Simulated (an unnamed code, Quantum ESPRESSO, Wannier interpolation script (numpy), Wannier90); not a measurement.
# SiOs: spin Hall conductivity from Wannier functions

How well does SiOs turn a charge current into a spin current?

Method: PBE, plane waves, spinors with spin–orbit coupling; Wannier interpolation on the unnamed code's states.

### 1. Starting point

The structure is cubic, space group Pm-3m (No. 221). The conventional cell has a = 2.938 Å, b = 2.938 Å, c = 2.938 Å, α = 90.00°, β = 90.00°, γ = 90.00°. Nearest to Si lie 8 Os at 2.54 Å. Nearest to Os lie 8 Si at 2.54 Å. Farther neighbours are not listed.

Structure file:

```cif
data_structure
_symmetry_space_group_name_H-M 'Pm-3m'
_symmetry_Int_Tables_number 221
_cell_length_a 2.9378
_cell_length_b 2.9378
_cell_length_c 2.9378
_cell_angle_alpha 90.000
_cell_angle_beta 90.000
_cell_angle_gamma 90.000
_cell_volume 25.35
loop_
_atom_site_label
_atom_site_type_symbol
_atom_site_symmetry_multiplicity
_atom_site_Wyckoff_symbol
_atom_site_fract_x
_atom_site_fract_y
_atom_site_fract_z
_atom_site_occupancy
Si1 Si 1 b 0.50000 0.50000 0.50000 1
Os1 Os 1 a 0.00000 0.00000 0.00000 1
```

The cell is taken from the Materials Project. The cell comes from a database of computed structures and need not be a phase that has been made.

### 2. The state with spin–orbit coupling

Without spin–orbit coupling the spin Hall conductivity of a non-magnetic crystal vanishes, so the run uses two-component states. It also sets the energy scale for the windows of the Wannier step. A path through the zone is solved too, as a test for the model.

input.yaml reads:

```yaml
crystal:
  lattice:
    - [2.937789, 0.0, 0.0]
    - [0.0, 2.937789, 0.0]
    - [0.0, 0.0, 2.937789]
  atoms:
    - { symbol: Si, position: [0.5, 0.5, 0.5] }
    - { symbol: Os, position: [0.0, 0.0, 0.0] }
kpoints:
  mp_grid: { grid: [7, 7, 7] }
  band_path:
    path:
      - [0.0, 0.0, 0.0]
      - [0.0, 0.5, 0.0]
      - [0.5, 0.5, 0.0]
      - [0.0, 0.0, 0.0]
      - [0.5, 0.5, 0.5]
      - [0.0, 0.5, 0.0]
    npoints: 15
scf:
  occupations: { method: fermi_dirac, width: 0.05 }
  n_extra_bands: 16
  max_iter: 120
hamiltonian:
  xc: pbe
magnetization:
  noncollinear: true
  spin_orbit: true
output:
  write_bands: true
  eigenvalues: true
checkpoint:
  write: ck
basis:
  ecutwfc: "500 eV"
```

Launch:

```
$ dft run input.yaml --threads 2 --pin off --max-ram 6144MiB --backend cpu --events-out ev --progress --plain --runs-dir out
```

Numbers of over 12 decimals in the logs are rounded to 6 here.

Log:

```text
scf.n_extra_bands = 16 over 20 filled bands (N_el = 20.0): the run solves 36 bands
Engine: dft, aarch64-unknown-linux-gnu
Pseudopotentials: kind: paw_fr
Pseudopotential: Si, paw_fr, valence charge 4, recommended cutoff 420 eV (normal), Si.paw#standard-fr
Pseudopotential: Os, paw_fr, valence charge 16, recommended cutoff 420 eV (normal), Os.paw#standard-fr
Functional definition: PBE
  parameter kappa = 0.804
  parameter beta = 0.066725
  exchange = pbe_x(kappa = kappa, mu = beta*pi^2/3)
  correlation = pbe_c(beta = beta)
non-collinear run that drives no moment, with spin-orbit: no starting moment large enough to seed its density (crystal.atoms[].spin), no starting occupations that ask for one, no magnetisation constraint and no magnetic field, so the semilocal B_xc is pinned to zero
Crystal: 2 atoms, lattice volume = 25.355 Å³
Basis set: ecut = 500 eV, 619 PW (Γ)
Bands: 36, of which v1, the nominal top of the filled ones, is band 20 counted from 1 (19 counted from 0)
Symmetry: 48 space group operations + 48 with time reversal
Magnetic group: BNS 221.93 (UNI 1595), of the structure as read, at distance tolerance 2.9e-5 Å
k-points: 20 of 343
Projection manifold: j_resolved (fully-relativistic pseudo-atomic orbitals)
Non-local potential: Si, projectors of the file, l = 0: 2, l = 1: 4, l = 2: 4
Non-local potential: Os, projectors of the file, l = 0: 3, l = 1: 4, l = 2: 4, l = 3: 2
PAW form: soft (Blöchl's): semilocal exchange-correlation on the pseudo side does not see the compensation charge
PAW one-centre angular grid: Si, 110 points (default); XC on 64 Gauss nodes
PAW one-centre angular grid: Os, 590 points (default); XC on 64 Gauss nodes
Initial density: superposition of atomic densities (chi_scale 0.1, normalization cell, long waves kept (reshape's long-wave potential 0.00 eV rms))
Initial wavefunctions: pseudopotential atomic-orbital guess
Functional: x = pbe(κ = 0.804, μ = 0.219515), c = pbe(β = 0.066725)
SCF iter   1: F=—  HF=-12050.331966 eV  |F-HF|=—  |Δ(HF+E_count)|=         —  Δρ=5.09e-2  dr2=3.98e-1  dr2_m=0.00e0 (ungated)  ethr=3.10e-3  |M|=0.00e0 ∫|m|=0.00e0 μB  |m|>n=0.0e0 m-floor=0.0e0 τ_xc=0.0e0  β_m=0.30  ⟨swp⟩=5.6  Hψ=1968  notcnv=0  defer=58
preconditioner: auto → none  [metal: Δε(μ)=0.013 eV  Ē_g=13.585 eV  σ=0.050 eV  W_gap=0.07  n_scr=6 (ndim 8)  ℏωp=25.5 eV  f_vac=0.000  D(μ)=0.93/eV (n_scr^D=6)  sad-step TF]
SCF iter   2: F=—  HF=-12050.272355 eV  |F-HF|=—  |Δ(HF+E_count)|=   5.96e-2  Δρ=3.67e-2  dr2=1.89e-1  dr2_m=0.00e0 (ungated)  ethr=1.99e-3  |M|=0.00e0 ∫|m|=0.00e0 μB  |m|>n=0.0e0 m-floor=0.0e0 τ_xc=0.0e0  β_m=0.63  ⟨swp⟩=1.4  Hψ=449  notcnv=0  defer=88
SCF iter   3: F=—  HF=-12050.234594 eV  |F-HF|=—  |Δ(HF+E_count)|=   3.78e-2  Δρ=1.19e-2  dr2=5.24e-2  dr2_m=0.00e0 (ungated)  ethr=9.45e-4  |M|=0.00e0 ∫|m|=0.00e0 μB  |m|>n=0.0e0 m-floor=0.0e0 τ_xc=0.0e0  β_m=0.52  ⟨swp⟩=2.0  Hψ=456  notcnv=0  defer=152
SCF iter   4: F=—  HF=-12050.222350 eV  |F-HF|=—  |Δ(HF+E_count)|=   1.22e-2  Δρ=1.76e-3  dr2=3.48e-4  dr2_m=0.00e0 (ungated)  ethr=2.62e-4  |M|=0.00e0 ∫|m|=0.00e0 μB  |m|>n=0.0e0 m-floor=0.0e0 τ_xc=0.0e0  β_m=0.68  ⟨swp⟩=2.1  Hψ=433  notcnv=0  defer=184
SCF iter   5: F=—  HF=-12050.222210 eV  |F-HF|=—  |Δ(HF+E_count)|=   1.40e-4  Δρ=3.56e-4  dr2=3.97e-5  dr2_m=0.00e0 (ungated)  ethr=1.74e-6  |M|=0.00e0 ∫|m|=0.00e0 μB  |m|>n=0.0e0 m-floor=0.0e0 τ_xc=0.0e0  β_m=0.79  ⟨swp⟩=2.0  Hψ=449  notcnv=0  defer=184
SCF iter   6: F=—  HF=-12050.222205 eV  |F-HF|=—  |Δ(HF+E_count)|=   5.52e-6  Δρ=3.07e-5  dr2=1.69e-7  dr2_m=0.00e0 (ungated)  ethr=1.99e-7  |M|=0.00e0 ∫|m|=0.00e0 μB  |m|>n=0.0e0 m-floor=0.0e0 τ_xc=0.0e0  β_m=0.83  ⟨swp⟩=2.5  Hψ=413  notcnv=0  defer=184
SCF iter   7: F=-12050.222205 eV  HF=-12050.222205 eV  |F-HF|=1.33e-10  |Δ(HF+E_count)|=  6.89e-10  Δρ=2.68e-6  dr2=7.97e-10  dr2_m=0.00e0 (ungated)  ethr=5.00e-10  |M|=0.00e0 ∫|m|=0.00e0 μB  |m|>n=0.0e0 m-floor=0.0e0 τ_xc=0.0e0  ⟨swp⟩=7.6  Hψ=1552  notcnv=0
SCF 1 converged in 7 iterations: F = -12050.222205 eV  dr2 = 7.97e-10
  greatest PAW one-centre occupation: 1.000 electrons in one spin orbital (limit 2), on the Os atom at site 1 (counted from 0), in its partial waves of l = 0
NSCF: frozen V_eff on 76 k-points
SCF converged after 7 iterations
Magnetization: |M| = 0.0000 μB,  M = (+0.0000, +0.0000, +0.0000) μB
Absolute magnetization: 0.0000 μB (∫|m|)
  site 0: m = (+0.0000, +0.0000, +0.0000) μB, |m| = 0.0000 μB  (R = 1.05 Å)
  site 1: m = (+0.0000, +0.0000, +0.0000) μB, |m| = 0.0000 μB  (R = 1.05 Å)
Free energy (F): -12050.222205 eV
Harris-Foulkes:  -12050.222205 eV  (|F-HF|=1.33e-10)
Internal energy: -12050.216606 eV  (E = F + TS)
E sigma→0 (E₀):  -12050.219405 eV
Entropy (-TS):   -0.005599 eV (-2.799 meV/atom)
Fermi energy:    20.795000 eV
--- Per-component energies (eV) ---
  E_band       = -94.367126
  E_kinetic    = 612.341415
  E_local      = -1144.337582  (includes V_loc(G=0)·N_el)
  E_nonlocal   = 13.787465
  E_hartree    = 484.553290
  E_xc         = -325.613156
  E_vxc        = -335.968340  (∫ρ·V_xc dr)
  E_paw        = -9548.019150  (= ΣΔE_a)
  E_vpaw       = -209.297244  (= ΣTr[D̂ρ^β])
  E_aug_tail   = -0.000116  (compensation charges beyond the density's cutoff)
  E_ewald      = -2142.928773
  E_smearing   = -0.005599  (= −TS)
  E_closure    = 0.000000  (closes the sum)
  Σ components = -12050.222205   (vs F -12050.222205, Δ=0.00e0)
--- Band table (eV; the first three rows and the last of 20) ---
  k-point 0: bands = [... 16 lower, 20.0348, 20.0348, 20.7111, 20.7111, 22.4412, 22.4412, 23.2299, 23.2299, ... 12 higher]
  k-point 1: bands = [... 16 lower, 19.4230, 19.4230, 20.4211, 20.4211, 21.8645, 21.8645, 23.9298, 23.9298, ... 12 higher]
  k-point 2: bands = [... 16 lower, 18.2195, 18.2195, 20.5532, 20.5532, 21.3038, 21.3038, 26.0127, 26.0127, ... 12 higher]
  k-point 19: bands = [... 16 lower, 20.2351, 20.2351, 21.2303, 21.2303, 21.5797, 21.5797, 24.0335, 24.0335, ... 12 higher]
```

The job ended after 5.3 s (2 threads of Arm Neoverse V2, shared host; peak memory 0.37 GiB).

Reading the cycles: dr2 is the Hartree energy of the density residual (eV), the measure of convergence; HF is the Harris–Foulkes estimate of the energy, which meets the free energy F at convergence.

Numbers from this step:

- Fermi energy: 20.80 eV

The run, held to time reversal, converged; its Fermi energy lies at 20.80 eV on this program's zero.

### 3. Wannier functions

Hall sums need up to millions of k-points, far too many to solve directly. Wannier functions carry the Hamiltonian from a coarse mesh to any point. States in the frozen window are kept exactly on the mesh, and the wide outer window gives the s and p orbitals states to project on.

Trial orbitals: Si 3s, Si 3p, Os 6s, Os 6p and Os 5d (26 spinor functions). The windows are counted from the Fermi energy of the run before: outer to 45.8 eV above it, frozen to 3.0 eV.

input.yaml, the sections that differ from step 2:

```yaml
kpoints:
  mp_grid: { grid: [7, 7, 7] }
checkpoint:
  read: ck
output:
  wannier:
    kmesh: [5, 5, 5]
    projections:
      - { species: Si, l: s, shell: 3 }
      - { species: Si, l: p, shell: 3 }
      - { species: Os, l: s, shell: 6 }
      - { species: Os, l: p, shell: 6 }
      - { species: Os, l: d, shell: 5 }
    seedname: w
    disentanglement: { window: [6.53, 66.55], frozen_window: [6.53, 23.8] }
# crystal, scf, hamiltonian, magnetization, basis: as in step 2
```

Log:

```text
Os: the file doesn't list 6p, so it is added from the neutral free atom; the dataset's partial waves leave at most 5.1e-3 of an orbital's norm unspanned inside its sphere
[...]
Crystal: 2 atoms, lattice volume = 25.355 Å³
Basis set: ecut = 500 eV, 619 PW (Γ)
Bands: 36, of which v1, the nominal top of the filled ones, is band 20 counted from 1 (19 counted from 0)
Symmetry: 48 space group operations + 48 with time reversal
[...]
k-points: 20 of 343
Projection manifold: j_resolved (fully-relativistic pseudo-atomic orbitals)
[...]
Stability of the state it starts from, as read at its close in the noncollinear treatment: not read negative (Ritz values of 1 − χ₀K, real part plus size of imaginary part, from 1.0 to 1.2, by its mixing steps under the symmetry group of the SCF that read it)
[...]
iter 1 solved again at ethr=3.89e-7 eV; its pass at ethr=3.10e-3 eV (dr2=7.77e-5 eV) is discarded
SCF iter   1: F=—  HF=-12050.222205 eV  |F-HF|=—  |Δ(HF+E_count)|=         —  Δρ=2.73e-6  dr2=7.91e-10  dr2_m=0.00e0 (ungated)  ethr=3.89e-7  |M|=0.00e0 ∫|m|=0.00e0 μB  |m|>n=0.0e0 m-floor=0.0e0 τ_xc=0.0e0  β_m=0.30  ⟨swp⟩=3.1  Hψ=2926  notcnv=0
eigensolver tolerance schedule: the retry pair's looser diagonalisation over-reported the residual by 98214.46 of it (diagonalisation noise at an unbounded share of the residual, at the tolerance the schedule requests for it); recorded, not acted on — ethr = c·dr2/N_el stays at c = 1.0e-1
[...]
SCF iter   2: F=-12050.222205 eV  HF=-12050.222205 eV  |F-HF|=2.04e-10  |Δ(HF+E_count)|=   1.33e-7  Δρ=1.80e-6  dr2=2.64e-10  dr2_m=0.00e0 (ungated)  ethr=3.96e-12  |M|=0.00e0 ∫|m|=0.00e0 μB  |m|>n=0.0e0 m-floor=0.0e0 τ_xc=0.0e0  ⟨swp⟩=6.2  Hψ=1269  notcnv=0
SCF 1 converged in 2 iterations: F = -12050.222205 eV  dr2 = 2.64e-10
[...]
NSCF: frozen V_eff on 12 k-points
the Wannier pass solved 12 of the 125 points of its mesh, and has the states at the others by symmetry: states obtained by the crystal's operations at points that were solved too leave a residual of 5.46e-13 eV (read by the count's bands and the next), within 5.56e-6 eV
[...]
SCF converged after 2 iterations
Magnetization: |M| = 0.0000 μB,  M = (+0.0000, +0.0000, +0.0000) μB
Absolute magnetization: 0.0000 μB (∫|m|)
  site 0: m = (+0.0000, +0.0000, +0.0000) μB, |m| = 0.0000 μB  (R = 1.05 Å)
  site 1: m = (+0.0000, +0.0000, +0.0000) μB, |m| = 0.0000 μB  (R = 1.05 Å)
Free energy (F): -12050.222205 eV
[...]
Internal energy: -12050.216606 eV  (E = F + TS)
E sigma→0 (E₀):  -12050.219405 eV
Entropy (-TS):   -0.005598 eV (-2.799 meV/atom)
Fermi energy:    20.794992 eV
[...]
--- Band table (eV; the first three rows and the last of 20) ---
  k-point 0: bands = [... 16 lower, 20.0348, 20.0348, 20.7111, 20.7111, 22.4412, 22.4412, 23.2299, 23.2299, ... 12 higher]
  k-point 1: bands = [... 16 lower, 19.4230, 19.4230, 20.4211, 20.4211, 21.8645, 21.8645, 23.9298, 23.9298, ... 12 higher]
  k-point 2: bands = [... 16 lower, 18.2195, 18.2195, 20.5532, 20.5532, 21.3038, 21.3038, 26.0127, 26.0127, ... 12 higher]
  k-point 19: bands = [... 16 lower, 20.2351, 20.2351, 21.2303, 21.2303, 21.5797, 21.5797, 24.0335, 24.0335, ... 12 higher]
```

It took 13 s on 2 threads; peak memory 0.67 GiB; 24 s of CPU time.

The run wrote the overlaps, projections and energies for the next step.

### 4. Berry-phase sums

Now the model is summed over the zone. Several meshes show the convergence; the finer ones use the symmetry of the state to skip equivalent points.

A script picks the subspace from the projections, lowers the spread by a short descent, and takes spin and orbital operators from the orthonormalised projections. Pairs of states closer than 0.02 eV are damped in the spin and orbital sums (the key broadening serves the optics alone). Meshes are rounded to multiples of the Wannier mesh, and the results are averaged over the point group, which imposes its zeros and equalities. The tops of the windows are set anew from the energies on the Wannier mesh. 

berry.in reads:

```
seed = w
model = projections
fermi_energy = 20.79500
temperature = 100
threads = 2
electrons = 12
meshes = 35 35 35  70 70 70  105 105 105
reduce_mesh = true
outer_window = 6.53 65.84
frozen_window = 6.53 23.80
subspace_iterations = 15
spread_steps = 150
start = atomic
broadening = 0.05
bands_file = bands.tsv
path = 0 0 0  0 0.5 0  0.5 0.5 0  0 0 0  0.5 0.5 0.5  0 0.5 0
check_window = 1.5
```

Launch:

```
$ python berry.py berry.in
```

Log:

```text
Wannier interpolation of Berry-phase quantities

 bands 76, functions 26, k-points 125 (5 5 5), neighbours 6
 states in the outer window: 60 to 66; frozen: 12 to 18
 subspace: Omega_I = 20.6715 A^2 after 15 iterations; least singular value of the projections 1.06e-01; spread descent 150 steps; share on the trial orbitals 0.9836
 total spread 27.0136 A^2
   n      centre (A)                     spread (A^2)
   1    1.2192    1.7915    1.2584     0.9361
   2    1.2390    1.0544    1.6317     0.8918
   3    1.3945    1.5008    1.9556     0.9021
   4    1.4817    1.4721    1.0011     0.9277
   5    1.9504    1.5249    1.3502     0.8940
   6    1.8984    1.4596    1.6015     0.9442
[...]
sums are averaged over 96 operations of the point group (48 with time reversal)
 Fermi level of the model for 12 electrons at 100 K: 20.8884 eV (+93 meV from the typed one)

 bands on the path within 1.5 eV of the Fermi level: miss against the run's own, r.m.s. 46.9 meV, largest 242 meV (458 levels)
 model ready after 18 s

 anomalous Hall conductivity at the Fermi level (S/cm)
   mesh            T = 0: yz          zx          xy    |  T: yz          zx          xy       seconds   points summed
   35   35   35          0.0         0.0         0.0  |         0.0         0.0         0.0      24.6     42875
   70   70   70          0.0         0.0         0.0  |         0.0         0.0         0.0       8.7     15000
  105  105  105          0.0         0.0         0.0  |         0.0         0.0         0.0      20.4     35750
 mesh 35 35 35: spin Hall z:xy x:yz y:zx    -280.7    -280.7    -280.7; orbital    2233.2    2233.2    2233.2; Nernst   0.000   0.000   0.000
 mesh 70 70 70: spin Hall z:xy x:yz y:zx    -279.3    -279.3    -279.3; orbital    2238.6    2238.6    2238.6; Nernst   0.000   0.000   0.000
 mesh 105 105 105: spin Hall z:xy x:yz y:zx    -280.7    -280.7    -280.7; orbital    2237.5    2237.5    2237.5; Nernst   0.000   0.000   0.000
 largest part removed by the averaging on the shifted mesh 35 35 35 (noise of model and mesh): ahc 3, shc 21, ohc 36

 at the Fermi level, T = 100 K: states below 12.000, density of states 0.261 /eV a cell
[...]
plasma energies xx yy zz (eV):    5.010    5.010    5.010
[...]
spin Hall conductivity ((hbar/e) S/cm); rows current, columns field
   x         0.0        0.0        0.0
             0.0        0.0     -280.7
             0.0      280.7        0.0
   y         0.0        0.0      280.7
             0.0        0.0        0.0
          -280.7        0.0        0.0
   z         0.0     -280.7        0.0
           280.7        0.0        0.0
             0.0        0.0        0.0
 orbital (atom-centred) Hall conductivity ((hbar/e) S/cm); rows current, columns field
   x         0.0        0.0        0.0
             0.0        0.0     2237.5
             0.0    -2237.5        0.0
   y         0.0        0.0    -2237.5
             0.0        0.0        0.0
          2237.5        0.0        0.0
   z         0.0     2237.5        0.0
         -2237.5        0.0        0.0
             0.0        0.0        0.0
[...]
done after 71 s
```

Run time: 72 s. Hardware: 2 threads; peak memory 0.38 GiB.

Counting electrons on the dense mesh moves the Fermi energy by +93 meV from the typed one; the mesh and smearing of the self-consistent run and the miss of the model all enter. All sums of the script use the moved value.

The model follows the run's bands within 1.5 eV of the Fermi energy to 47 meV r.m.s. and 242 meV at worst, inside the 50 and 400 meV that were set as limits.

Wannier model against the run's bands. The electronic bands at the labelled points (eV, zero at the Fermi level of the self-consistent run; # counts the bands kept):

| point | #7 | #8 | #9 | #10 | #11 | #12 | #13 | #14 |
| --- | --- | --- | --- | --- | --- | --- | --- | --- |
| Γ | -0.76 | -0.76 | -0.08 | -0.08 | 1.65 | 1.65 | 2.44 | 2.44 |
| 0.53 of the way | -2.43 | -2.43 | -0.27 | -0.27 | 0.47 | 0.47 | 5.88 | 5.88 |
| X | -3.36 | -3.36 | -0.07 | -0.06 | 1.74 | 1.74 | 9.95 | 9.95 |
| 0.47 of the way | -3.12 | -3.12 | -1.36 | -1.35 | 1.63 | 1.64 | 6.28 | 6.29 |
| M | -2.72 | -2.72 | -2.40 | -2.40 | 1.47 | 1.47 | 4.32 | 4.35 |
| 0.47 of the way | -2.38 | -2.38 | -1.68 | -1.68 | 1.38 | 1.39 | 3.08 | 3.08 |
| Γ | -0.76 | -0.76 | -0.08 | -0.08 | 1.65 | 1.65 | 2.44 | 2.44 |
| 0.53 of the way | -2.76 | -2.75 | -2.35 | -2.35 | 2.87 | 2.87 | 4.42 | 4.43 |
| R | 1.05 | 1.06 | 1.83 | 1.83 | 1.84 | 1.84 | 3.36 | 3.36 |
| 0.53 of the way | -2.52 | -2.52 | -1.32 | -1.31 | 1.79 | 1.79 | 2.72 | 2.74 |
| X | -3.36 | -3.36 | -0.07 | -0.06 | 1.74 | 1.74 | 9.95 | 9.95 |

The same for DFT:

| point | #7 | #8 | #9 | #10 | #11 | #12 | #13 | #14 |
| --- | --- | --- | --- | --- | --- | --- | --- | --- |
| Γ | -0.76 | -0.76 | -0.08 | -0.08 | 1.65 | 1.65 | 2.44 | 2.44 |
| X | -3.35 | -3.35 | -0.06 | -0.06 | 1.72 | 1.72 | 5.01 | 5.01 |
| M | -2.70 | -2.70 | -2.38 | -2.38 | 1.44 | 1.44 | 3.77 | 3.77 |
| Γ | -0.76 | -0.76 | -0.08 | -0.08 | 1.65 | 1.65 | 2.44 | 2.44 |
| R | 0.87 | 0.87 | 1.59 | 1.59 | 1.59 | 1.59 | 2.83 | 2.83 |
| X | -3.35 | -3.35 | -0.06 | -0.06 | 1.72 | 1.72 | 5.01 | 5.01 |

On the meshes from coarse to fine the spin Hall component z:xy at 100 K reads -281, -279 and -281 (hbar/e) S/cm. The last step changes it by under 1 %, so at the Fermi energy the sum has settled for this model.

T = 100 K, mesh [105, 105, 105]. Table of spin Hall conductivity, z:xy = x:yz = y:zx by shift of the Fermi energy, zero at the neutral filling:

| shift of the Fermi energy (eV) | spin Hall conductivity, z:xy = x:yz = y:zx ((hbar/e) S/cm) |
| --- | --- |
| -1.50 | 231 |
| -1.40 | 265 |
| -1.35 | 246 |
| -1.25 | 110 |
| -1.20 | 71.6 |
| -1.10 | 50 |
| -1.00 | 47.8 |
| -0.95 | 51.6 |
| -0.85 | 83.6 |
| -0.75 | 44.9 |
| -0.70 | 15.7 |
| -0.60 | 1.3 |
| -0.55 | -41.4 |
| -0.45 | -96.7 |
| -0.35 | -156 |
| -0.30 | -225 |
| -0.20 | -351 |
| -0.10 | -334 |
| -0.05 | -316 |
| 0.00 | -281 |
| 0.05 | -172 |
| 0.10 | -92.5 |
| 0.20 | -52.7 |
| 0.30 | -48.2 |
| 0.35 | -50.6 |
| 0.45 | -57.9 |
| 0.55 | -65.8 |
| 0.60 | -71.1 |
| 0.70 | -76.5 |
| 0.75 | -80.9 |
| 0.85 | -82.8 |
| 0.95 | -80.4 |
| 1.00 | -78.4 |
| 1.10 | -75.3 |
| 1.20 | -76.4 |
| 1.25 | -62.9 |
| 1.35 | -43.5 |
| 1.40 | -17.4 |
| 1.50 | 41.8 |

The orbital current is built from atom-centred L of all projected shells; its size, and at times its sign, hang on that choice and on the model.

T = 100 K, mesh [105, 105, 105]. Orbital Hall conductivity, z:xy = x:yz = y:zx against shift of the Fermi energy, zero at the neutral filling:

| shift of the Fermi energy (eV) | orbital Hall conductivity, z:xy = x:yz = y:zx ((hbar/e) S/cm) |
| --- | --- |
| -1.50 | 2480 |
| -1.40 | 2391 |
| -1.30 | 2369 |
| -1.20 | 2384 |
| -1.10 | 2382 |
| -1.00 | 2370 |
| -0.90 | 2343 |
| -0.80 | 2274 |
| -0.65 | 2191 |
| -0.55 | 2177 |
| -0.45 | 2140 |
| -0.35 | 2215 |
| -0.25 | 2279 |
| -0.15 | 2284 |
| -0.05 | 2257 |
| 0.00 | 2238 |
| 0.05 | 2206 |
| 0.15 | 2182 |
| 0.25 | 2194 |
| 0.35 | 2216 |
| 0.45 | 2245 |
| 0.55 | 2277 |
| 0.65 | 2314 |
| 0.80 | 2369 |
| 0.90 | 2407 |
| 1.00 | 2439 |
| 1.10 | 2465 |
| 1.20 | 2486 |
| 1.30 | 2430 |
| 1.40 | 2260 |
| 1.50 | 2109 |

Lorentzian half width 0.05 eV; sound only where both levels lie in the frozen window. The interband conductivity, Re xx = Re yy = Re zz by photon energy:

| photon energy (eV) | interband conductivity, Re xx = Re yy = Re zz (S/cm) |
| --- | --- |
| 0.000 | 831 |
| 0.200 | 2283 |
| 0.400 | 7325 |
| 0.600 | 3950 |
| 0.800 | 3314 |
| 1.000 | 3182 |
| 1.200 | 1854 |
| 1.400 | 1484 |
| 1.600 | 1419 |
| 1.800 | 1598 |
| 2.000 | 2017 |
| 2.200 | 2922 |
| 2.400 | 3937 |
| 2.600 | 5397 |
| 2.800 | 6626 |
| 3.000 | 7840 |
| 3.200 | 8474 |
| 3.400 | 9703 |
| 3.600 | 9688 |
| 3.800 | 7801 |
| 4.000 | 8192 |
| 4.200 | 8384 |
| 4.400 | 7074 |
| 4.600 | 5642 |
| 4.800 | 5316 |
| 5.000 | 6280 |
| 5.200 | 6350 |
| 5.400 | 6917 |
| 5.600 | 6358 |
| 5.800 | 5920 |
| 6.000 | 6823 |

(Part 1 of 2 ends here.)

[Logs and program files are shortened in this print: banners, set-up blocks, solver, clock and traceback lines can be left out without a mark of their own.]

[Logs are printed without paths, hosts, clocks, repeated set-up lines and the standing remarks that a program may print on its own settings, such as how far it seeks lower states.]

[Hosts, paths, dates, database ids (printed as entryN), source tags and the programs' standing remarks are cut or masked in the printed files.]

[Where a cell is said to come from a database of computed structures, the database is the Materials Project.]

[Lattice constants of own cells that a recipe calls measured were typed without a cited source.]

[This study's Quantum ESPRESSO runs used version 7.5.]
